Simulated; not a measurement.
# Monolayer Bi2Te3, strain +1 %: surface electronic structure, part 2 of 2

How far below the vacuum do the levels of monolayer Bi2Te3, strain +1 % lie, and where along the normal do they sit? Spin–orbit coupling is left out of the bands unless a step names it.

DFT, PBEsol, plane-wave PAW, scalar-relativistic; PAW set soft_1.

So far, gap on the k-mesh (eV): step 2 (relaxation) 0.772.

### 3. Bands by layer (continued)

A(k,E), top over k along the path and E. Zero: valence-band maximum.

Ten even steps from '_' (0.00 eV⁻¹) to '@' (2.85 eV⁻¹), each cell a mean:
```
____..----::::--====------------::..____________________..__
------::::....__________________..............::..::----::--
::::....::----..__________________..::::::--------==----::::
______......__::::..__________..::::::--::::::::::....______
----........::::::==--::::::------::::::..............::----
::--++++++======::..::------::::::--------::------========::
________..::::..::==--::------==--::::::::::::::::::..______
________________....----..::::....__________________________
________________________..__________________________________
::::::::::::----====--..__..--==--::::..____________....::::
..::--------::::::--==##@@##--::--::--======++==++==----::..
....______..::----==++####**##++====--::__________________..
..::::::::::--++====--::__..--==++::::--======++==----......
==::----==++--....::__________..__====----::..__....::----==
::::--::::__..::..______________....__::::--++++++++--::::::
--::....----::______________________..______________::::::::
..::::..______________________________........____......::..
____________________________________________________________
____________________________________________________________
____________________________________________________________
____________________________________________________________
________________________..__________________________________
```
Columns: k along the path (Å⁻¹) from 0 to 2.24; rows upwards: E (eV) from -7.30 to 5.49.

A(k,E), middle over k along the path and E. Zero: valence-band maximum.

Ten even steps from '_' (0.00 eV⁻¹) to '@' (2.23 eV⁻¹), each cell a mean:
```
____::++++========--..______....______________________....__
++++==--::......________________..--::::::::::::::::====--++
::::::::::====..__________________..--======++==++**==----::
______..::..__::--..__________..::::::--::------::....______
::::______..::::::====::..::----==--::....__________....::::
....::::::::----::__::------::::::::::..........::::::::::..
__________......::--::..::::::::....................________
________________....----..::::....__________________________
________________________..__________________________________
----::::::----==------......--==----::..____________..::----
::--======----::--====**##**--::------++++++******++++==--::
....________..::--::==**@@##++--::..::..________________....
____........--==::==**==..--****##::..................______
........--==::..----..________::..++**====--..______........
__..----::__::++::______________::..__::::==******++--..____
%%++::--==++--____________________..::..____________--++**##
::::==--..____________________________::----::....::::::::::
______________________________________________....__________
____________________________________________________________
____________________________________________________________
____________________________________________________________
________________________..__________________________________
```
Columns: k along the path (Å⁻¹) from 0 to 2.24; rows upwards: E (eV) from -7.30 to 5.49.

Peaks of A(k,E) at the labelled points: for each region the eleven nearest the zero at most, each over 6 % of that point's highest, and the highest may be left out; weight and spread sum the levels within three half widths or 0.3 eV, so near peaks share levels. Peaks of the spectral function, the first 40 of 93 rows:

```
point  weight on  E (eV)  A (1/eV)  weight near the peak  rms spread of levels (eV)
    K      total   -4.06      6.54                     1                          0
    K      total   -3.62     12.86                     2                          0
    K      total   -2.92     6.495                     1                          0
    K      total   -2.14     12.67                     2                          0
    K      total   -0.96     6.247                     1                          0
    K      total   -0.26     12.69                     2                          0
    K      total    2.24     6.516                     1                          0
    K      total    2.74     12.77                     2                          0
    K      total    4.14     6.481                     1                          0
    K      total    4.62     12.69                     2                          0
    K        top   -4.06     2.385                 0.368                          0
    K        top   -3.62     3.014                 0.465                          0
    K        top   -2.92     3.055                 0.474                          0
    K        top   -2.14     5.475                 0.865                          0
    K        top   -0.96      2.04                 0.326                          0
    K        top   -0.26     4.183                 0.659                          0
    K        top    2.24     2.804                 0.431                          0
    K        top    2.74     5.079                 0.795                          0
    K        top    4.14     2.355                 0.365                          0
    K        top    4.62     3.837                 0.604                          0
    K     middle   -4.06     1.765                 0.264                          0
    K     middle   -3.62     6.828                 1.069                          0
    K     middle   -2.14     1.712                 0.269                          0
    K     middle   -0.96     2.163                 0.347                          0
    K     middle   -0.26     4.322                 0.682                          0
    K     middle    2.24     0.905                 0.137                          0
    K     middle    2.74     2.606                 0.408                          0
    K     middle    4.14     1.765                  0.27                          0
    K     middle    4.62     5.004                 0.791                          0
    Γ      total   -1.42     7.923                     3                      0.069
    Γ      total   -1.28      13.8                     3                      0.069
    Γ      total   -0.94     13.35                     3                      0.126
    Γ      total   -0.68     7.948                     6                      0.226
    Γ      total   -0.52     9.394                     4                       0.11
    Γ      total   -0.42     13.96                     4                       0.11
    Γ      total    0.76     6.339                     1                          0
    Γ      total    1.52     12.59                     2                          0
    Γ      total    2.22     6.654                     1                          0
    Γ      total    2.62     12.45                     2                          0
    Γ      total    5.02     6.795                     2                      0.081
```

The DOS has structure finer than the step of the table below, so its rows give means over 1 eV, whole bins alone (the curve runs from -24.4 to 5.93 eV). Peaks (eV: height): total -22.5: 86.9; Te 5p -2.8: 3.85, -1.9: 4.91, -0.5: 8.69, 2.6: 3.22; Te 5s -11.2: 1.26, -10.1: 5.80, -9.6: 2.24, -8.6: 1.53; Bi 6p -2.8: 2.68, -1.9: 2.89, 1.9: 2.66, 2.6: 3.91; Bi 6s -11.9: 1.45, -11.2: 1.89, -10.9: 2.29, -9.3: 1.19.

The DOS by E, zero at the valence-band maximum; means over each step; values in states/eV/cell:

```csv
E (eV),total,Te 5p,Te 5s,Bi 6p,Bi 6s,Bi 5d
-23,9.20,0.0104,0.00404,4.3e-4,1.4e-5,9.18
-22,10.8,0.0110,0.00380,4.8e-4,1.4e-5,10.8
-21,0,0,0,0,0,0
-20,0,0,0,0,0,0
-19,0,0,0,0,0,0
-18,0,0,0,0,0,0
-17,0,0,0,0,0,0
-16,0,0,0,0,0,0
-15,0,0,0,0,0,0
-14,0,0,0,0,0,0
-13,0.170,0.00716,0.0729,0.00496,0.0851,0
-12,1.41,0.0939,0.538,0.0818,0.692,2.6e-4
-11,2.28,0.161,0.731,0.102,1.28,0.00153
-10,2.98,0.0517,2.25,0.325,0.351,0.00428
-9,2.46,0.104,1.36,0.126,0.859,0.00231
-8,0.641,0.0288,0.326,0.0259,0.260,0
-7,0.0560,0.00236,0.0306,1.2e-4,0.0229,0
-6,0,0,0,0,0,0
-5,0.0399,0.0205,0.00113,0.0180,2.0e-5,0
-4,1.65,0.870,0.0378,0.730,0.00386,8.0e-4
-3,4.00,2.22,0.0876,1.63,0.0350,0.00249
-2,4.84,2.87,0.161,1.72,0.0428,0.00379
-1,3.65,3.04,0.0299,0.445,0.0797,0.00613
0,3.81,3.43,0.0122,0.0918,0.220,0.00589
1,0.553,0.144,0.0486,0.330,0.00718,1.3e-4
2,3.94,1.47,0.133,2.15,0.0227,0.00167
3,3.46,1.39,0.0928,1.77,0.0183,7.8e-4
4,3.49,1.17,0.0274,1.39,0.00373,2.1e-4
5,3.21,0.561,0.0196,0.578,0.00128,9.6e-5
```

Simulated valence spectra by photon energy, shown to 13 eV, since a deeper line would dwarf them at some energies; the 100 % can be that line's tail at the edge; this run's widths, added to any smearing of the DOS itself: Gaussian 0.45 eV, Lorentzian 0.1 eV plus 0.03 an eV of depth. Intensity against binding energy, zero at the valence-band maximum; values in % of the maximum within 13 eV:

```
binding energy (eV)  21.2 eV  60 eV  100 eV  1486.7 eV  8047.8 eV
               -1.0     1.39   4.96    2.90       1.80       1.89
               -0.5     4.41   7.98    5.73       4.83       5.03
                0.0     48.6   49.8    46.1       49.3       50.6
                0.5     95.6   96.4    88.7       95.3       94.7
                1.0     50.8   56.0    48.4       48.0       50.6
                1.5     54.5   64.2    53.7       48.1       57.8
                2.0     78.3   91.5    76.7       68.0       84.3
                2.5     56.9   66.7    54.8       48.9       61.8
                3.0     58.1   67.5    54.8       49.4       63.0
                3.5     37.1   44.4    34.9       31.5       40.7
                4.0     26.3   33.5    25.9       22.6       29.4
                4.5     12.2   19.1    13.8       11.1       14.4
                5.0     2.36   9.18    5.50       3.12       3.93
                5.5     1.11   8.34    4.77       2.25       2.84
                6.0    0.771   8.56    4.97       2.21       2.89
                6.5    0.657   9.21    5.69       2.54       3.54
                7.0    0.781   10.8    8.09       3.98       6.22
                7.5     1.58   15.6    16.2       9.18       15.9
                8.0     2.31   19.9    23.0       13.3       23.5
                8.5     5.10   34.9    48.2       28.3       51.1
                9.0     6.52   47.7    68.6       39.3       70.8
                9.5     6.95   56.9    82.0       45.4       80.2
               10.0     7.32   68.0    98.6       54.2       93.6
               10.5     7.21   50.8    69.7       41.6       74.6
               11.0     6.91   44.2    58.4       38.5       72.5
               11.5        -   40.3    49.8       32.0       59.6
               12.0        -   35.8    40.1       25.0       45.8
               12.5        -   29.0    25.9       14.7       25.8
```

Maxima picked by a test of local sharpness, so broad peaks and shoulders can be missing; peaks within 0.45 eV of a curve's cut are left out. Valence peaks, by row:

| photon energy (eV) | binding energy (eV) | height (% of the maximum within 13 eV) | main shell | its share (%) |
| --- | --- | --- | --- | --- |
| 21.2 | 10.2 | 7.699 | Bi 6p | 58.29 |
| 21.2 | 4.046 | 26.5 | Te 5p | 54.46 |
| 21.2 | 2.796 | 63.41 | Te 5p | 59.19 |
| 21.2 | 1.896 | 80.5 | Te 5p | 63.7 |
| 21.2 | 0.396 | 100 | Te 5p | 95.68 |
| 60 | 22.5 | 10610 | Bi 5d | 100 |
| 60 | 10.05 | 68.89 | Te 5s | 65.44 |
| 60 | 4.046 | 33.79 | Bi 6p | 44.27 |
| 60 | 2.796 | 73.46 | Bi 6p | 43.51 |
| 60 | 1.896 | 93.7 | Te 5p | 48.63 |
| 60 | 0.396 | 100 | Te 5p | 80.87 |
| 100 | 22.5 | 4515 | Bi 5d | 99.99 |
| 100 | 10.05 | 100 | Te 5s | 84.5 |
| 100 | 4.046 | 26.08 | Te 5p | 43.6 |
| 100 | 2.796 | 60.02 | Te 5p | 52.34 |
| 100 | 1.896 | 78.5 | Te 5p | 56.46 |
| 100 | 0.396 | 92.73 | Te 5p | 86.26 |
| 1487 | 22.5 | 1220 | Bi 5d | 99.96 |
| 1487 | 11 | 38.56 | Te 5s | 47.08 |
| 1487 | 10.1 | 55.38 | Te 5s | 80.59 |
| 1487 | 4.046 | 22.74 | Te 5p | 62.29 |
| 1487 | 2.796 | 54 | Te 5p | 66.83 |
| 1487 | 1.896 | 69.87 | Te 5p | 69.76 |
| 1487 | 0.396 | 100 | Te 5p | 92.05 |
| 8048 | 22.5 | 957.9 | Bi 5d | 99.94 |
| 8048 | 11.05 | 72.63 | Bi 6s | 50.55 |
| 8048 | 10.1 | 95.84 | Te 5s | 78.44 |
| 8048 | 4.046 | 29.64 | Bi 6p | 46.61 |
| 8048 | 2.796 | 68.74 | Te 5p | 48.14 |
| 8048 | 1.896 | 86.25 | Te 5p | 51.66 |
| 8048 | 0.396 | 100 | Te 5p | 84.41 |

The planar mean, electrostatic potential oscillates, so the rows of the table below give means over windows of 1 Å about each position, cut where the curve ends. Its maxima inside the range that stand out by 2 % of the span (Å: eV): 10.3: -0.951, 11.3: -2.06, 12.3: -0.951. Its minima: 9.3: -7.43, 10.9: -2.92, 11.7: -2.92, 13.2: -7.43.

From the valence-band maximum. The planar mean, electrostatic potential by z; means over each step:

| z (Å) | planar mean, electrostatic potential (eV) |
| --- | --- |
| 0 | 5.53 |
| 1 | 5.53 |
| 2 | 5.53 |
| 3 | 5.53 |
| 4 | 5.52 |
| 5 | 5.49 |
| 6 | 4.94 |
| 7 | -0.0787 |
| 8 | -3.22 |
| 9 | -6.10 |
| 10 | -3.41 |
| 11 | -2.41 |
| 12 | -2.06 |
| 13 | -5.95 |
| 14 | -4.64 |
| 15 | -2.37 |
| 16 | 2.85 |
| 17 | 5.36 |
| 18 | 5.52 |
| 19 | 5.53 |
| 20 | 5.53 |
| 21 | 5.53 |
| 22 | 5.53 |

Sums over each group's atoms; left-over states aren't shared out by site. Site centres, by row:

```csv
group,element,shell,occupied states,centre of occupied part (eV),centre up to the window's top (eV)
layer 1,Te,5s,1.895,-9.539,-8.947
layer 1,Te,5p,4.254,-1.785,-0.5111
layer 2,Bi,6s,1.966,-9.483,-9.323
layer 2,Bi,6p,2.65,-3.517,-0.02027
layer 2,Bi,5d,9.998,-22.46,-22.46
layer 3,Te,5s,1.859,-9.673,-8.896
layer 3,Te,5p,4.412,-2.122,-0.6408
other layers,Bi,6s,1.966,-9.483,-9.323
other layers,Bi,6p,2.65,-3.517,-0.02027
other layers,Bi,5d,9.998,-22.46,-22.46
other layers,Te,5s,1.895,-9.539,-8.947
other layers,Te,5p,4.254,-1.785,-0.5111
```

Window up to 5.9 eV. Shell moments, by row:

```
element  shell  occupied states an atom  centre of occupied part (eV)  rms width of occupied part (eV)  centre up to the window's top (eV)  rms width up to the window's top (eV)
     Te     5s                    1.883                        -9.583                            2.157                               -8.93                                  3.451
     Te     5p                    4.306                          -1.9                            2.194                             -0.5542                                  2.953
     Bi     6s                    1.966                        -9.483                            3.118                              -9.323                                  3.389
     Bi     6p                     2.65                        -3.517                            2.717                            -0.02027                                  3.786
     Bi     5d                    9.998                        -22.46                           0.7095                              -22.46                                 0.7703
```

The broadened DOS, unweighted empty DOS by E, zero at the valence-band maximum; read off at these points:

```
E (eV)  broadened DOS, unweighted empty DOS (states/eV/cell)
 -0.97                                                     0
 -0.67                                                     0
 -0.37                                                     0
 -0.07                                                1.2e-4
  0.03                                                5.3e-4
  0.23                                               0.00599
  0.53                                                0.0562
  0.83                                                 0.147
  1.13                                                 0.613
  1.43                                                  1.89
  1.73                                                  2.91
  2.03                                                  3.73
  2.33                                                  5.26
  2.53                                                  5.82
  2.63                                                  5.44
  2.93                                                  3.12
  3.23                                                  2.38
  3.53                                                  2.83
  3.83                                                  3.28
  4.13                                                  3.90
  4.43                                                  3.87
  4.73                                                  4.13
  5.03                                                  3.30
  5.33                                                  1.88
```

The spectra weight each projected shell by its atomic cross section (Dirac–Hartree–Slater) and angular factor, for unpolarised light with the analyser at 90° from the beam. Broadening, on top of any smearing of the DOS itself: a Gaussian of 0.45 eV and a Lorentzian of 0.1 eV plus 0.03 times the binding energy (full widths), Fermi edge at 20 K. Each atom is damped by exp[−depth/(λ cos θ)], θ = 45° from the normal, λ from the universal curve. Curves are cut 10 eV under the photon energy, above any shell that the free atom's threshold puts out of reach, or at the lower edge of the window: 11.2 eV at 21.2 eV, 24.4 eV at 60 eV, 24.4 eV at 100 eV, 24.4 eV at 1486.7 eV and 24.4 eV at 8047.8 eV. Dipole terms alone, which is rough above 3 keV; no background, satellites or final-state effects.

How the area divides among the shells (%):

```csv
shell,21.2 eV,60 eV,100 eV,1486.7 eV,8047.8 eV
Te 5s,0.5,0.8,3.3,5.5,10.1
Te 5p,68.4,1.1,2.4,8.9,9.0
Bi 6s,4.0,0.1,0.6,2.4,6.3
Bi 6p,27.1,0.6,0.9,2.0,4.7
Bi 5d,0.0,97.4,92.7,81.1,69.9
```

Cross sections used, in Mb an electron:

| shell | 21.2 eV | 60 eV | 100 eV | 1486.7 eV | 8047.8 eV |
| --- | --- | --- | --- | --- | --- |
| Te 5s | 0.034 | 0.061 | 0.042 | 8.4e-4 | 3.3e-5 |
| Te 5p | 1.4 | 0.050 | 0.020 | 6.2e-4 | 1.4e-5 |
| Bi 6s | 0.44 | 0.022 | 0.016 | 5.5e-4 | 3.0e-5 |
| Bi 6p | 1.4 | 0.071 | 0.019 | 3.6e-4 | 1.7e-5 |
| Bi 5d | - | 3.4 | 0.42 | 0.0041 | 7.5e-5 |

Regions along c: top from 12.6 to 18.9 Å, middle from 10.0 to 12.6 Å.

States with weight above 0.08 nearest the zero at K of the zone, within the window kept, -7.5 to 5.6 eV (levels that the program groups as degenerate share a row):

```csv
E (eV),"weight, total","weight, top","weight, middle"
-4.06,1.00,0.37,0.26
-3.62,2.00,0.47,1.07
-2.91,1.00,0.47,0.05
-2.13,2.00,0.86,0.27
-0.97,1.00,0.33,0.35
-0.25,2.00,0.66,0.68
2.24,1.00,0.43,0.14
2.74,2.00,0.80,0.41
4.15,1.00,0.36,0.27
4.62,2.00,0.60,0.79
```

States with weight above 0.08 nearest the zero at Γ of the zone, within the window kept, -7.5 to 5.6 eV (levels that the program groups as degenerate share a row):

```
E (eV)  weight, total  weight, top  weight, middle
 -1.42           1.00         0.26            0.49
 -1.27           2.00         0.53            0.94
 -0.94           2.00         0.93            0.14
 -0.68           1.00         0.44            0.13
 -0.52           1.00         0.44            0.12
 -0.41           2.00         0.63            0.74
  0.77           1.00         0.31            0.38
  1.52           2.00         0.81            0.37
  2.23           1.00         0.29            0.41
  2.62           2.00         0.76            0.47
```

States with weight above 0.08 nearest the zero at M of the zone, within the window kept, -7.5 to 5.6 eV (levels that the program groups as degenerate share a row):

```
E (eV)  weight, total  weight, top  weight, middle
 -2.82           1.00         0.28            0.44
 -2.78           1.00         0.29            0.42
 -1.99           1.00         0.47            0.06
 -1.65           1.00         0.41            0.17
 -0.82           1.00         0.33            0.33
 -0.58           1.00         0.39            0.22
 -0.51           1.00         0.28            0.43
  1.54           1.00         0.40            0.21
  2.37           1.00         0.41            0.18
  2.60           1.00         0.41            0.18
```

The largest force component on a free atom is 0.085 eV/Å. The relaxation held a dispersion term that this run leaves out, so the two needn't agree; the term doesn't enter the levels.

### 4. Outcome

| Item | Value |
| --- | --- |
| ionisation potential | 5.53 eV |
| electron affinity (Kohn–Sham) | 4.80 eV |

What this shows: The valence top of monolayer Bi2Te3, strain +1 % lies 5.53 eV below the vacuum and the lowest empty level 4.80 eV. The gap on the path is indirect, from a point between K and Γ to Γ. At 21.2 eV the valence spectrum has its highest listed peaks within 10.8 eV at 0.4 eV (Te 5p), 1.9 eV (Te 5p), 2.8 eV (Te 5p) and 4.0 eV (Te 5p). At 1486.7 eV the valence spectrum has its highest listed peaks within 13 eV at 0.4 eV (Te 5p), 1.9 eV (Te 5p), 2.8 eV (Te 5p), 10.1 eV (Te 5s) and 11.0 eV (mixed, Te 5s leading), and the deeper Bi 5d line at 22.5 eV is higher still (without the spin–orbit splitting that a measurement shows). The shell named is the one with most of the intensity, cross sections included, not always the one with most states there. The strain counts from the parent's lattice, not from this functional's own. Where the k-mesh misses a band edge that the path finds, ionisation potential and affinity are moved to the path's edges (step: bands). Semilocal functionals put filled localised shells such as Bi 5d too near the top of the filled states. Spin–orbit coupling is left out, which matters for the heavy atoms here. The affinity uses the Kohn–Sham gap, which is too small, so the true affinity is lower and the true ionisation potential usually higher.

Wall times of the underlying runs (Bi2Te3, 5 atoms, k-mesh 6×6×1, cutoff 420 eV), all on 4 threads of Arm Neoverse V2, shared host:

| run | level | wall time |
| --- | --- | --- |
| relaxation of atoms | PBEsol+D3(BJ) | 6.1 s |
| SCF, states at listed k-points and DOS | PBEsol | 13 s |

[Logs are printed without paths, hosts, clocks, repeated set-up lines and the standing remarks that a program may print on its own settings, such as how far it seeks lower states.]

[Hosts, paths, dates, database ids (printed as entryN), source tags and the programs' standing remarks are cut or masked in the printed files.]

[Maps of the electrostatic potential energy from the program leave out the sawtooth potential of an applied field or a dipole correction, so their vacuum need not be flat; work functions include it.]
